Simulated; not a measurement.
Computed results, one entry a study.

**Structural relaxation of BH7C4N2O2F2 (P2_1/c) (144 atoms)**

The cell holds 144 atoms: 8 B, 56 H, 32 C, 16 N, 16 O and 16 F. Its edges and angles: a = 13.453 Å, b = 13.548 Å, c = 8.879 Å, α = 90.0°, β = 121.7°, γ = 90.0°. It derives from BH7C4N2O2F2 (P2_1/c), repeated 2×1×1. BH7C4N2O2F2, space group P2_1/c, structure from the Crystallography Open Database, 2 x 1 x 1 conventional cells; positions as listed; then relaxed.

| Item | Value |
| --- | --- |
| method | Kohn-Sham DFT, PBE+D4, PAW (set soft_2), plane waves |
| program | unnamed code |
| settings of one run | cutoff 420 eV, 1×1×1 k-mesh, fixed occupations, threads 4, repeats 1×1×1 |
| cost | 3 runs, 4.6 min in all on 4 threads of Arm Neoverse N1, shared host (the runs of this entry) |
| notes | One k-point samples the zone, so gaps and level spacings can miss the band edges. |
| energy change in the relaxation | -115.5 meV/atom |
| r.m.s. displacement | 0.114 Å |
| largest displacement | 0.207 Å |
| free energy per atom | -266.2947 eV/atom |
| density | 1.582 g/cm³ |
| pressure | 0.2799 GPa |
| r.m.s. force component | 0.00554 eV/Å |
| spacing of highest filled and lowest empty level | 2.877 eV |
| wall time of the 3 DFT runs | 4.6 min |

Relaxation lowers the energy by 116 meV/atom and moves atoms by 0.11 Å r.m.s.; the r.m.s. force component goes from 2.4 to 0.0055 eV/Å, the pressure goes from 13 to 0.28 GPa, and the gap from 3.03 to 2.88 eV. By the final cutoffs no bond was broken or made. From the first step to the last the energy fell by 16.636 eV, and the largest move was 0.21 Å (H31, with 7 other atoms within 2 % of it).

[Hosts, paths, dates, database ids (printed as entryN), source tags and the programs' standing remarks are cut or masked in the printed files.]
